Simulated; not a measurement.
# Magnetic state of CaFe2As2 from several starts

A self-consistent run ends on one state, which hangs on the start. Several orders of CaFe2As2 are therefore started and their energies compared.

Method: PBE; plane-wave spin-polarised DFT, collinear, default PAW files, self-consistent single point.

**What experiment says.**

For CaFe2As2, orthorhombic, antiferromagnetic (earlier neutron work quoted by the paper), “Low energy spin dynamics in the antiferromagnetic phase of CaFe2As2” (2009, arxiv:0902.4492) quotes earlier work: moment (ordered moment per Fe) about 0.8 μB [Literature neutron value, given elsewhere in the paper as roughly 0.8; measured on …].

Most raw output is cut from this account.

In doubt: warnings of the run leave room for a lower electronic state (step 4), so energies may not be the lowest and differences between runs may mislead; couplings from runs with rigid moments are approximate, which bears on exchange couplings and what follows from them.

### 1. Starting point

Symmetry: Fmmm, No. 69, orthorhombic system. The conventional cell has a = 5.488 Å, b = 5.495 Å, c = 11.802 Å, α = 90.00°, β = 90.00°, γ = 90.00°. Ca has 8 As at 3.11 Å nearest. Nearest to Fe lie 4 As at 2.45 Å. Nearest to As lie 4 Fe at 2.45 Å and 1 As at 2.92 Å and 4 Ca at 3.11 Å. Farther neighbours are not listed.

Coordinates:

```cif
data_structure
_symmetry_space_group_name_H-M 'P 1'
_symmetry_Int_Tables_number 1
_cell_length_a 6.5095
_cell_length_b 6.5080
_cell_length_c 3.8832
_cell_angle_alpha 72.666
_cell_angle_beta 72.623
_cell_angle_gamma 34.711
_cell_volume 88.98
loop_
_atom_site_label
_atom_site_type_symbol
_atom_site_fract_x
_atom_site_fract_y
_atom_site_fract_z
_atom_site_occupancy
Ca1 Ca 0.50000 0.50000 0.50000 1
Fe2 Fe 0.25000 0.25000 0.25000 1
Fe3 Fe 0.75000 0.75000 0.75000 1
As4 As 0.87624 0.87624 0.12376 1
As5 As 0.12376 0.12376 0.87624 1
```

### 2. Start 1: ferro ++

A self-consistent run from these starting moments shows which magnetic state they lead to.

All moments start parallel, the simplest order.

The input, input.yaml:

```yaml
crystal:
  lattice:
    - [0.0, 2.7476037344, 5.9011939204]
    - [2.7440008356, 0.0, 5.9011939204]
    - [2.7440008356, 2.7476037344, 0.0]
  atoms:
    - { symbol: Ca, position: [0.5, 0.5, 0.5] }
    - { symbol: Fe, position: [0.25, 0.25, 0.25], spin: 2.8 }
    - { symbol: Fe, position: [0.75, 0.75, 0.75], spin: 2.8 }
    - { symbol: As, position: [0.8762355, 0.8762355, 0.1237645] }
    - { symbol: As, position: [0.1237645, 0.1237645, 0.8762355] }
magnetization:
  spin_polarized: true
kpoints:
  mp_grid: { grid: [10, 10, 10] }
hamiltonian:
  xc: pbe
scf:
  occupations: { method: fermi_dirac, width: 0.1 }
checkpoint:
  write: ground.run
  compress: false
  write_wavefunctions: false
  write_every: 100000
```

The run is started by

```console
$ dft run input.yaml --threads 4 --pin off --max-ram 8192MiB --backend cpu --events-out ev --progress --plain --runs-dir out
```

It took 24 s on 4 threads of Arm Neoverse V2, shared host; peak memory 1.1 GiB; 92 s of CPU time.

Site moment by atom:

```tsv
atom	site moment (μB)
Ca1	0.04
Fe2	2.37
Fe3	2.37
As4	-0.02
As5	-0.02
```

The run ends ferromagnetic, with moments up to 2.37 μB.

### 3. Order 2, typed as antiferro +−

Opposed moments come next; the k mesh has the same density, so that energies compare.

input.yaml: that of step 2 with these lines changed.

```diff
@@ -8,3 +8,3 @@
     - { symbol: Fe, position: [0.25, 0.25, 0.25], spin: 2.8 }
-    - { symbol: Fe, position: [0.75, 0.75, 0.75], spin: 2.8 }
+    - { symbol: Fe, position: [0.75, 0.75, 0.75], spin: -2.8 }
     - { symbol: As, position: [0.8762355, 0.8762355, 0.1237645] }
```

It took 52 s on 4 threads; peak memory 1.1 GiB.

Site moment by atom:

```tsv
atom	site moment (μB)
Ca1	0.00
Fe2	2.02
Fe3	-2.02
As4	0.00
As5	0.00
```

The run ends antiferromagnetic, with moments up to 2.02 μB, 14.1 meV an atom above the first run in free energy.

### 4. Order 3, typed as antiferro q=(1/2,1/2,0) +−+−

Wavevectors q are in fractions of the reciprocal vectors of the first cell as typed.

The cell is doubled to 10 atoms to hold this order.

input.yaml, the sections that differ from step 3:

```yaml
crystal:
  lattice:
    - [0.0, 5.4952074688, 11.8023878408]
    - [2.7440008356, 2.7476037344, 11.8023878408]
    - [2.7440008356, 2.7476037344, 0.0]
  atoms:
    - { symbol: Ca, position: [0.0, 0.5, 0.5] }
    - { symbol: Ca, position: [0.5, 0.5, 0.5] }
    - { symbol: Fe, position: [0.0, 0.25, 0.25], spin: 2.8 }
    - { symbol: Fe, position: [0.5, 0.25, 0.25], spin: -2.8 }
    - { symbol: Fe, position: [0.0, 0.75, 0.75], spin: 2.8 }
    - { symbol: Fe, position: [0.5, 0.75, 0.75], spin: -2.8 }
    - { symbol: As, position: [0.0, 0.8762355, 0.1237645] }
    - { symbol: As, position: [0.5, 0.8762355, 0.1237645] }
    - { symbol: As, position: [0.0, 0.1237645, 0.8762355] }
    - { symbol: As, position: [0.5, 0.1237645, 0.8762355] }
kpoints:
  mp_grid: { grid: [5, 10, 10] }
# magnetization, hamiltonian, scf, checkpoint: as in step 3
```

Wall time 44 s (4 threads); peak memory 2.1 GiB.

Site moment by atom:

```tsv
atom	site moment (μB)
Ca1	0.00
Ca2	0.00
Fe3	2.03
Fe4	-2.03
Fe5	2.03
Fe6	-2.03
As7	0.00
As8	0.00
As9	0.00
As10	0.00
```

The run ends antiferromagnetic, with moments up to 2.03 μB, 18.2 meV an atom above the first run in free energy.

### 5. Start 4: antiferro q=(1/2,0,1/2) +−+−

The density is converged from the given moments; the state reached depends on that start.

The cell is doubled to 10 atoms to hold this order.

This run holds the same structure in another cell (b 12.425 → 6.508 Å, c 3.883 → 8.518 Å, α 71.8 → 40.2°, β 72.6 → 25.8°, γ 17.4 → 34.7°).

input.yaml, the sections that differ from step 4:

```yaml
crystal:
  lattice:
    - [0.0, 5.4952074688, 11.8023878408]
    - [2.7440008356, 0.0, 5.9011939204]
    - [2.7440008356, 5.4952074688, 5.9011939204]
  atoms:
    - { symbol: Ca, position: [0.0, 0.5, 0.5] }
    - { symbol: Ca, position: [0.5, 0.5, 0.5] }
    - { symbol: Fe, position: [0.0, 0.25, 0.25], spin: 2.8 }
    - { symbol: Fe, position: [0.5, 0.25, 0.25], spin: -2.8 }
    - { symbol: Fe, position: [0.0, 0.75, 0.75], spin: 2.8 }
    - { symbol: Fe, position: [0.5, 0.75, 0.75], spin: -2.8 }
    - { symbol: As, position: [0.3762355, 0.8762355, 0.1237645] }
    - { symbol: As, position: [0.8762355, 0.8762355, 0.1237645] }
    - { symbol: As, position: [0.6237645, 0.1237645, 0.8762355] }
    - { symbol: As, position: [0.1237645, 0.1237645, 0.8762355] }
# magnetization, kpoints, hamiltonian, scf, checkpoint: as in step 4
```

The job ended after 41 s (4 threads; peak memory 2 GiB; 2.7 min of CPU time).

The run ends antiferromagnetic, with moments up to 2.22 μB, 32.3 meV an atom below the first run in free energy.

### 6. Start 5: antiferro q=(0,1/2,1/2) +−+−

The cell is doubled to 10 atoms to hold this order.

This run holds the same structure in another cell (a 13.019 → 6.509 Å, b 6.508 → 13.016 Å, α 40.2 → 25.8°, β 25.8 → 40.1°).

input.yaml, the sections that differ from step 5:

```yaml
crystal:
  lattice:
    - [0.0, 2.7476037344, 5.9011939204]
    - [5.4880016712, 0.0, 11.8023878408]
    - [5.4880016712, 2.7476037344, 5.9011939204]
  atoms:
    - { symbol: Ca, position: [0.5, 0.0, 0.5] }
    - { symbol: Ca, position: [0.5, 0.5, 0.5] }
    - { symbol: Fe, position: [0.25, 0.0, 0.25], spin: 2.8 }
    - { symbol: Fe, position: [0.25, 0.5, 0.25], spin: -2.8 }
    - { symbol: Fe, position: [0.75, 0.0, 0.75], spin: 2.8 }
    - { symbol: Fe, position: [0.75, 0.5, 0.75], spin: -2.8 }
    - { symbol: As, position: [0.8762355, 0.3762355, 0.1237645] }
    - { symbol: As, position: [0.8762355, 0.8762355, 0.1237645] }
    - { symbol: As, position: [0.1237645, 0.6237645, 0.8762355] }
    - { symbol: As, position: [0.1237645, 0.1237645, 0.8762355] }
kpoints:
  mp_grid: { grid: [10, 5, 10] }
# magnetization, hamiltonian, scf, checkpoint: as in step 5
```

It took 41 s on 4 threads; peak memory 2 GiB.

The run ends antiferromagnetic, with moments up to 2.22 μB, 32.6 meV an atom below the first run in free energy.

### 7. Order 6, typed as antiferro q=(0,1/2,1/2) +−−+

The cell is doubled to 10 atoms to hold this order.

input.yaml: that of step 6 with these lines changed.

```diff
@@ -10,4 +10,4 @@
     - { symbol: Fe, position: [0.25, 0.5, 0.25], spin: -2.8 }
-    - { symbol: Fe, position: [0.75, 0.0, 0.75], spin: 2.8 }
-    - { symbol: Fe, position: [0.75, 0.5, 0.75], spin: -2.8 }
+    - { symbol: Fe, position: [0.75, 0.0, 0.75], spin: -2.8 }
+    - { symbol: Fe, position: [0.75, 0.5, 0.75], spin: 2.8 }
     - { symbol: As, position: [0.8762355, 0.3762355, 0.1237645] }
```

Wall time 39 s (4 threads); peak memory 2 GiB; 2.6 min of CPU time.

The run ends antiferromagnetic, with moments up to 2.17 μB, 20.1 meV an atom below the first run in free energy.

### 8. Energies of the orders

Lowest of the starts tried; no proof of the ground state. Ranking, by row:

```tsv
typed order	final state	order kept	energy over the lowest (meV an atom)	energy (meV a magnetic atom)	largest moment (μB)	net moment (μB a cell)	atoms
antiferro q=(0,1/2,1/2) +-+-	antiferromagnetic	yes	0	0	2.221	0	10
antiferro q=(1/2,0,1/2) +-+-	antiferromagnetic	yes	0.322	0.804	2.221	0	10
antiferro q=(0,1/2,1/2) +--+	antiferromagnetic	yes	12.5	31.25	2.168	0	10
ferro ++	ferromagnetic	yes	32.58	81.44	2.368	4.88	5
antiferro +-	antiferromagnetic	yes	46.72	116.8	2.021	0	5
antiferro q=(1/2,1/2,0) +-+-	antiferromagnetic	yes	50.8	127	2.029	0	10
```

### 9. Against a Heisenberg model

Couplings from a run on the lowest state (rigid moments), for some of the shells:

```tsv
pair	distance (Å)	mean J (meV)	range within the shell (meV)
Fe–Fe	2.74	-0.128	28
Fe–Fe	3.88	-8.52	0
Fe–Fe	5.49	-3.51	3.4
Fe–Fe	5.90	-1.36	0
Fe–Fe	6.14	1.01	1.6
Fe–Fe	6.51	-0.131	1.3
Fe–Fe	7.06	0.489	1.5
Fe–Fe	7.77	0.359	0
```

With E = −Σ J e·e over ordered pairs, summed pair by pair out to 9.90 Å, the orders cost (meV a magnetic atom):

```tsv
typed order	self-consistent	from the couplings
antiferro q=(0,1/2,1/2) +-+-	0.0	0.0
antiferro q=(1/2,0,1/2) +-+-	0.8	138.2
antiferro q=(0,1/2,1/2) +--+	31.3	138.3
ferro ++	81.4	133.3
antiferro +-	116.8	149.4
antiferro q=(1/2,1/2,0) +-+-	127.0	143.9
```

### 10. Outcome

```
lowest state found                : antiferromagnetic (typed antiferro q=(0,1/2,1/2) +−+−)
largest site moment in that state : 2.22 μB
net moment a cell in that state   : 0 μB
next state                        : antiferromagnetic, 0.804 meV a magnetic atom higher
```

In words: Of the runs that finished, the antiferromagnetic state from the start «antiferro q=(0,1/2,1/2) +−+−» lies lowest, with moments up to 2.22 μB, 0.80 meV a magnetic atom below the next, another antiferromagnetic state. The two lowest states lie so close that the mesh, the functional or spin–orbit coupling could swap them. The couplings rank the orders otherwise than the self-consistent runs; why was not tested.

**Limits.** Only free energies at a smearing of 0.1 eV are compared; with states at the Fermi level the differences shift at zero width. Only the starts of this study were tried, which is no proof of the ground state: further patterns and wavevectors are not in the ranking. Computed site moments are spin alone, inside a sphere; measured ones hold the orbital part as well. The cell is a computed entry of a database, at its computed volume; whether it is the phase that this substance takes at low temperature was not checked, so the results belong to this structure alone.

Computed beside measured:

| quantity | measured | PBE |
| --- | --- | --- |
| moment (Fe) (μB) | 0.8 | 2.22 (+177.6 %) |

Measured values from arxiv:0902.4492 (2009).

How well it matches: The moment is off by +177.6 %. No cell relaxation is part of this session.

[Logs and program files are shortened in this print: banners, set-up blocks, solver, clock and traceback lines can be left out without a mark of their own.]

[Logs are printed without paths, hosts, clocks, repeated set-up lines and the standing remarks that a program may print on its own settings, such as how far it seeks lower states.]

[Hosts, paths, dates, database ids (printed as entryN), source tags and the programs' standing remarks are cut or masked in the printed files.]

[Where a cell is said to come from a database of computed structures, the database is the Materials Project.]
